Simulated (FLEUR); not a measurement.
# YbRh2: parallel and opposed starts

Does YbRh2 prefer parallel or opposed moments?

Main program and level: FLEUR MaX-R8.1; PBE with U = 6.7 eV, J = 0.7 eV on Yb f; all-electron FLAPW, Dirac cores, scalar-relativistic bands.

### 1. The starting structure

The structure is cubic, space group Fd-3m (No. 227). Conventional cell: a = 7.432 Å, b = 7.432 Å, c = 7.432 Å, α = 90.00°, β = 90.00°, γ = 90.00°. Nearest to Yb lie 12 Rh at 3.08 Å and 4 Yb at 3.22 Å. Nearest to Rh lie 6 Rh at 2.63 Å and 6 Yb at 3.08 Å. Farther neighbours are not listed.

Coordinates:

```xyz
6
Lattice="0.0000 3.7160 3.7160 3.7160 0.0000 3.7160 3.7160 3.7160 0.0000" Properties=species:S:1:pos:R:3 pbc="T T T"
Yb    0.0000    0.0000    0.0000
Yb    1.8580    1.8580    1.8580
Rh    4.6450    4.6450    4.6450
Rh    4.6450    2.7870    2.7870
Rh    2.7870    2.7870    4.6450
Rh    2.7870    4.6450    2.7870
```

### 2. Start 1: ferro ++

The parallel start is the test of whether parallel moments hold. The U counters the self-interaction that shrinks the moments of a localised shell.

The file n_mmp_mat seeds the f occupations with whole cubic orbitals by Hund's first rule, so that the U acts from the first pass. inpgen writes inp.xml from crystal.txt; cutoffs, mixing, functional, smearing and local orbitals are then set in the file. The k list default-1 (kpts.xml, not shown) is a Γ-centred 6×6×6 mesh; where the ranks do not divide the number of points, some are split in two of half the weight.

inp.xml

```
<?xml version="1.0" encoding="UTF-8" standalone="no"?>
<fleurInput fleurInputVersion="0.39">
   <comment>
      YbRh2
   </comment>
   <calculationSetup>
      <cutoffs Kmax="3.6" Gmax="10.8" GmaxXC="10.8" numbands="0"/>
      <scfLoop itmax="130" minDistance="0.0001" maxIterBroyd="15" imix="Anderson" alpha="0.05" precondParam="0.0" spinf="2.0" sdNocoIR="T"/>
      <coreElectrons ctail="T" frcor="F" kcrel="0" coretail_lmax="0"/>
      <xcFunctional name="pbe" relativisticCorrections="F"/>
      <magnetism jspins="2"/>
      <soc l_soc="F" theta="0.0" phi="0.0" spav="F"/>
      <expertModes spex="0" secvar="F"/>
      <geometryOptimization l_f="F" forcealpha="1.0" forcemix="BFGS" epsdisp="0.00001" epsforce="0.00001"/>
      <ldaU l_linMix="F" mixParam="0.05" spinf="1.0"/>
   </calculationSetup>
   <cell>
      <bzIntegration valenceElectrons="108.0" mode="hist" fermiSmearingEnergy="0.00183747">
         <kPointListSelection listName="default-1"/>
         <xi:include xmlns:xi="http://www.w3.org/2001/XInclude" href="kpts.xml"> </xi:include>
      </bzIntegration>
      <xi:include xmlns:xi="http://www.w3.org/2001/XInclude" href="sym.xml"> </xi:include>
      <bulkLattice scale="1.0">
         <bravaisMatrix>
            <row-1>    0.0000000000000000     7.0222222790136000     7.0222222790136000</row-1>
            <row-2>    7.0222222790136000     0.0000000000000000     7.0222222790136000</row-2>
            <row-3>    7.0222222790136000     7.0222222790136000     0.0000000000000000</row-3>
         </bravaisMatrix>
      </bulkLattice>
   </cell>
   <atomSpecies>
      <species name="Ytterbium 1.001" element="Yb" atomicNumber="70">
         <mtSphere radius="2.8" gridPoints="925" logIncrement="0.014"/>
         <atomicCutoffs lmax="10" lnonsphr="8"/>
         <electronConfig flipSpins="F">
            <coreConfig>(1s1/2) (2s1/2) (2p1/2) (2p3/2) (3s1/2) (3p1/2) (3p3/2) (4s1/2) (3d3/2) (3d5/2) (4p1/2) (4p3/2) (4d3/2) (4d5/2)</coreConfig>
            <valenceConfig>(5s1/2) (5p1/2) (5p3/2) (6s1/2) (4f5/2) (4f7/2)</valenceConfig>
         </electronConfig>
         <energyParameters s="6" p="6" d="5" f="4"/>
         <ldaU l="3" U="6.7" J="0.7" l_amf="F"/>
         <lo type="SCLO" l="0" n="5" eDeriv="0"/>
         <lo type="SCLO" l="1" n="5" eDeriv="0"/>
      </species>
      <species name="Rhodium (Rh)" element="Rh" atomicNumber="45">
         <mtSphere radius="2.42" gridPoints="801" logIncrement="0.016"/>
         <atomicCutoffs lmax="10" lnonsphr="8"/>
         <electronConfig flipSpins="F">
            <coreConfig>(1s1/2) (2s1/2) (2p1/2) (2p3/2) (3s1/2) (3p1/2) (3p3/2) (4s1/2) (3d3/2) (3d5/2)</coreConfig>
            <valenceConfig>(4p1/2) (4p3/2) (5s1/2) (4d3/2) (4d5/2)</valenceConfig>
            <stateOccupation state="(5s1/2)" spinUp="0.500000" spinDown="0.500000"/>
            <stateOccupation state="(4d3/2)" spinUp="1.600000" spinDown="1.600000"/>
            <stateOccupation state="(4d5/2)" spinUp="2.400000" spinDown="2.400000"/>
         </electronConfig>
         <energyParameters s="5" p="5" d="4" f="4"/>
         <lo type="SCLO" l="1" n="4" eDeriv="0"/>
      </species>
   </atomSpecies>
   <atomGroups>
      <atomGroup species="Ytterbium 1.001">
         <relPos label="                   1">-1.000/8.000 -1.000/8.000 -1.000/8.000</relPos>
         <relPos label="                   2">1.000/8.000 1.000/8.000 1.000/8.000</relPos>
         <force calculate="T" relaxXYZ="TTT"/>
      </atomGroup>
      <atomGroup species="Rhodium (Rh)">
         <relPos label="                   3">1.000/2.000 1.000/2.000 1.000/2.000</relPos>
         <relPos label="                   4">.0000000000 1.000/2.000 1.000/2.000</relPos>
         <relPos label="                   5">1.000/2.000 1.000/2.000 .0000000000</relPos>
         <relPos label="                   6">1.000/2.000 .0000000000 1.000/2.000</relPos>
         <force calculate="T" relaxXYZ="TTT"/>
      </atomGroup>
   </atomGroups>
   <output dos="F" band="F" slice="F">
      <bandDOS minEnergy="-.5*Htr" maxEnergy="0.5*Htr" sigma="0.015" storeEVData="T"/>
      <plotting iplot="0" polar="F">
         <plot TwoD="T" vec1="  1.0  0.0  0.0" vec2="  0.0  1.0  0.0" vec3="  0.0  0.0  1.0" zero="  0.0  0.0  0.0" file="plot"/>
      </plotting>
      <moessbauerParams electricFieldGradient="F" isomerShift="F" coreHyperfine="F" valenceHyperfine="F"/>
   </output>
</fleurInput>
```

crystal.txt

```
YbRh2
&input film=F cartesian=F /
0.00000000000  3.71600000000  3.71600000000
3.71600000000  0.00000000000  3.71600000000
3.71600000000  3.71600000000  0.00000000000
1.8897261246
1.0 1.0 1.0

6
70 0.00000000000  0.00000000000  0.00000000000 : 1.001
70 0.25000000000  0.25000000000  0.25000000000 : 1.001
45 0.62500000000  0.62500000000  0.62500000000
45 0.12500000000  0.62500000000  0.62500000000
45 0.62500000000  0.62500000000  0.12500000000
45 0.62500000000  0.12500000000  0.62500000000

&kpt div1=6 div2=6 div3=6 gamma=T /
```

Command:

```console
OMP_NUM_THREADS=1 inpgen -f crystal.txt > inpgen.log  # inp.xml is then edited as shown
OMP_NUM_THREADS=1 mpirun -n 4 fleur_MPI > fleur.log
```

Log:

```text
Welcome to FLEUR        (www.flapw.de)
      MaX-Release 8.1          (www.max-centre.eu)

 ========== k-point set info ==========
 Selected k-point list: default-1
 k-point list type: mesh
 6 x 6 x 6
 Number of k points: 16

 ------------Calculation Setup---------------------------
 Number of MPI-tasks      :            4
 Number of PE/node        :            4
 Number of OMP-threads    :            1
 k-points in parallel     :            4
 pe's per k-point         :            1
 No of k-point loops      :            4
 Eigenvalue solver        :       lapack
 Number of basis functions:          604
 Approximate size of matrices (H+S) per k-point:         0.005 GB
 --------------------------------------------------------
 Iteration:     1   Distance:      60.72777280 me/bohr^3
 Iteration:     2   Distance:      40.04178602 me/bohr^3
 Iteration:     3   Distance:      37.63378644 me/bohr^3
 Iteration:     4   Distance:      50.64376078 me/bohr^3
 Iteration:     5   Distance:      35.74906199 me/bohr^3
 Iteration:     6   Distance:      49.27018980 me/bohr^3
 Iteration:     7   Distance:      28.43275208 me/bohr^3
 Iteration:     8   Distance:      27.08028354 me/bohr^3
 Iteration:     9   Distance:       8.82366619 me/bohr^3
 Iteration:    10   Distance:       9.81577878 me/bohr^3
[... 23 iterations left out ...]
 Iteration:    34   Distance:       0.01252833 me/bohr^3
 Iteration:    35   Distance:       0.01201692 me/bohr^3
 Iteration:    36   Distance:       0.01312516 me/bohr^3
 Iteration:    37   Distance:       0.01263509 me/bohr^3
 Iteration:    38   Distance:       0.00406334 me/bohr^3
 Iteration:    39   Distance:       0.00064077 me/bohr^3
 Iteration:    40   Distance:       0.00092097 me/bohr^3
 Iteration:    41   Distance:       0.00012590 me/bohr^3
 Iteration:    42   Distance:       0.00011106 me/bohr^3
 Iteration:    43   Distance:       0.00008956 me/bohr^3

 ********************************************************************
 Run finished successfully
 Stop message:
   all done
 ********************************************************************

--- out.xml (last complete iteration) ---
<iteration numberForCurrentRun="   43" overallNumber="   43">
         [... left out ...]
         <bandgap value="0.0000072539" units="eV"/>
         <sumValenceSingleParticleEnergies value="-20.1781533815" units="Htr"/>
         <FermiEnergy value="0.3820556250" units="Htr"/>
         <valenceDensity>
            <mtCharges spin="1">
               <mtCharge atomType="1" total="11.3254938" s="1.1226226" p="3.0364399" d="0.2575281" f="6.9016299"/>
               <mtCharge atomType="2" total="6.8338598" s="0.2040541" p="3.1168428" d="3.4893370" f="0.0179936"/>
            </mtCharges>
            <mtCharges spin="2">
               <mtCharge atomType="1" total="11.3254913" s="1.1226228" p="3.0364400" d="0.2575287" f="6.9016265"/>
               <mtCharge atomType="2" total="6.8338475" s="0.2040540" p="3.1168427" d="3.4893249" f="0.0179935"/>
            </mtCharges>
            <spinDependentCharge spin="1" total="54.0000269" interstitial="4.0136001" mtSpheres="49.9864269"/>
            <spinDependentCharge spin="2" total="53.9999731" interstitial="4.0136005" mtSpheres="49.9863725"/>
            <totalCharge value="108.0000000000"/>
         </valenceDensity>
         [... left out ...]
         <allElectronCharges>
            <spinDependentCharge spin="1" total="160.0000269" interstitial="4.0185596" mtSpheres="155.9814673"/>
            <spinDependentCharge spin="2" total="159.9999730" interstitial="4.0185601" mtSpheres="155.9814130"/>
            <totalCharge value="319.9999999328"/>
         </allElectronCharges>
         <magneticMomentsInMTSpheres units="muBohr">
            <globalMagMoment atomType="1" vec="0.00000   0.00000   0.00000"/>
            <localMagMoment atomType="1" vec="0.00000   0.00000   0.00000"/>
            <globalMagMoment atomType="2" vec="0.00000   0.00000   0.00001"/>
            <localMagMoment atomType="2" vec="0.00000   0.00000   0.00001"/>
         </magneticMomentsInMTSpheres>
         <moessbauerParams unitsHFF="kG" unitsIS="e/bohr^3" unitsEFG="Htr/bohr^2">
         </moessbauerParams>
         <totalEnergy value="   -47292.9768544045" units="Htr">
            <sumOfEigenvalues value="   -28598.3298849364">
               <coreElectrons value="-28578.1517315549"/>
               <valenceElectrons value="-20.1781533815"/>
            </sumOfEigenvalues>
            <densityCoulombPotentialIntegral value="-78332.8014304629"/>
            <densityEffectivePotentialIntegral value="-79829.0598382716"/>
            <chargeDenXCDenIntegral value="-1145.5770568711"/>
            <FockExchangeEnergyValence value="0.0000000000"/>
            <FockExchangeEnergyCore value="0.0000000000"/>
            <atomTypeDependentContributions atomType="1">
               <electronNucleiInteractionDifferentMTs value="34937.4194819990"/>
               <MadelungTerm value="-60.2443199710"/>
            </atomTypeDependentContributions>
            <atomTypeDependentContributions atomType="2">
               <electronNucleiInteractionDifferentMTs value="23134.3934091218"/>
               <MadelungTerm value="-82.6726357545"/>
            </atomTypeDependentContributions>
            <dftUCorrection value="-3.0008112092"/>
            <tkbTimesEntropy value="0.0029642361"/>
            <freeEnergy value="-47292.9798186406"/>
            <extrapolationTo0K value="-47292.9783365225"/>
         </totalEnergy>
         <ldaUDensityMatrix>
            <densityMatrixFor spin="1" atomType="1" uIndex="1" l="3" U="6.70000000" J="0.70000000">
               (+0.98485,+0.00000) (+0.00000,+0.00000) (+0.00000,+0.00000) (+0.00000,+0.00000) (-0.00269,+0.00000) (+0.00000,+0.00000) (+0.00000,+0.00000)
               (+0.00000,+0.00000) (+0.98835,+0.00000) (+0.00000,+0.00000) (+0.00000,+0.00000) (+0.00000,+0.00000) (-0.00002,+0.00000) (+0.00000,+0.00000)
               (+0.00000,+0.00000) (+0.00000,+0.00000) (+0.98624,+0.00000) (+0.00000,+0.00000) (+0.00000,+0.00000) (+0.00000,+0.00000) (-0.00269,+0.00000)
               (+0.00000,+0.00000) (+0.00000,+0.00000) (+0.00000,+0.00000) (+0.98276,+0.00000) (+0.00000,+0.00000) (+0.00000,+0.00000) (+0.00000,+0.00000)
               (-0.00269,+0.00000) (+0.00000,+0.00000) (+0.00000,+0.00000) (+0.00000,+0.00000) (+0.98624,+0.00000) (+0.00000,+0.00000) (+0.00000,+0.00000)
               (+0.00000,+0.00000) (-0.00002,+0.00000) (+0.00000,+0.00000) (+0.00000,+0.00000) (+0.00000,+0.00000) (+0.98835,+0.00000) (+0.00000,+0.00000)
               (+0.00000,+0.00000) (+0.00000,+0.00000) (-0.00269,+0.00000) (+0.00000,+0.00000) (+0.00000,+0.00000) (+0.00000,+0.00000) (+0.98485,+0.00000)
            </densityMatrixFor>
            <densityMatrixFor spin="2" atomType="1" uIndex="1" l="3" U="6.70000000" J="0.70000000">
               (+0.98485,+0.00000) (+0.00000,+0.00000) (+0.00000,+0.00000) (+0.00000,+0.00000) (-0.00269,+0.00000) (+0.00000,+0.00000) (+0.00000,+0.00000)
               (+0.00000,+0.00000) (+0.98835,+0.00000) (+0.00000,+0.00000) (+0.00000,+0.00000) (+0.00000,+0.00000) (-0.00002,+0.00000) (+0.00000,+0.00000)
               (+0.00000,+0.00000) (+0.00000,+0.00000) (+0.98624,+0.00000) (+0.00000,+0.00000) (+0.00000,+0.00000) (+0.00000,+0.00000) (-0.00269,+0.00000)
               (+0.00000,+0.00000) (+0.00000,+0.00000) (+0.00000,+0.00000) (+0.98276,+0.00000) (+0.00000,+0.00000) (+0.00000,+0.00000) (+0.00000,+0.00000)
               (-0.00269,+0.00000) (+0.00000,+0.00000) (+0.00000,+0.00000) (+0.00000,+0.00000) (+0.98624,+0.00000) (+0.00000,+0.00000) (+0.00000,+0.00000)
               (+0.00000,+0.00000) (-0.00002,+0.00000) (+0.00000,+0.00000) (+0.00000,+0.00000) (+0.00000,+0.00000) (+0.98835,+0.00000) (+0.00000,+0.00000)
               (+0.00000,+0.00000) (+0.00000,+0.00000) (-0.00269,+0.00000) (+0.00000,+0.00000) (+0.00000,+0.00000) (+0.00000,+0.00000) (+0.98485,+0.00000)
            </densityMatrixFor>
         </ldaUDensityMatrix>
         <ldaUDensityMatrixConvergence>
            <distance spin="1" distance="0.000003"/>
            <distance spin="2" distance="0.000001"/>
         </ldaUDensityMatrixConvergence>
         <densityConvergence units="me/bohr^3">
            <chargeDensity spin="1" distance="0.0000784975"/>
            <chargeDensity spin="2" distance="0.0000187764"/>
            <overallChargeDensity distance="0.0000707710"/>
            <spinDensity distance="0.0000895560"/>
         </densityConvergence>
      </iteration>
```

It took 91 s on 4 MPI ranks of Intel Xeon Platinum 8375C at 2.90GHz (Ice Lake), shared host; peak memory 0.33 GiB; 6 min of CPU time.

The spin moment in the muffin-tin sphere vanishes on all atoms.

Read from the output:

```
free energy                                                       : -1286907.5406 eV
program's band gap on this mesh (in a metal only a level spacing) : 7.25e-6 eV
final state                                                       : non-magnetic
```

The moments were lost under the U: either the shell is closed or low-spin here, or a magnetic state was missed.

After 43 cycles the seed has died away: no moment is left.

(Continued in part 2 of 2.)

[Logs and program files are shortened in this print: banners, set-up blocks, solver, clock and traceback lines can be left out without a mark of their own.]

[Logs are printed without paths, hosts, clocks, repeated set-up lines and the standing remarks that a program may print on its own settings, such as how far it seeks lower states.]

[Hosts, paths, dates, database ids (printed as entryN), source tags and the programs' standing remarks are cut or masked in the printed files.]

[Where a cell is said to come from a database of computed structures, the database is the Materials Project.]
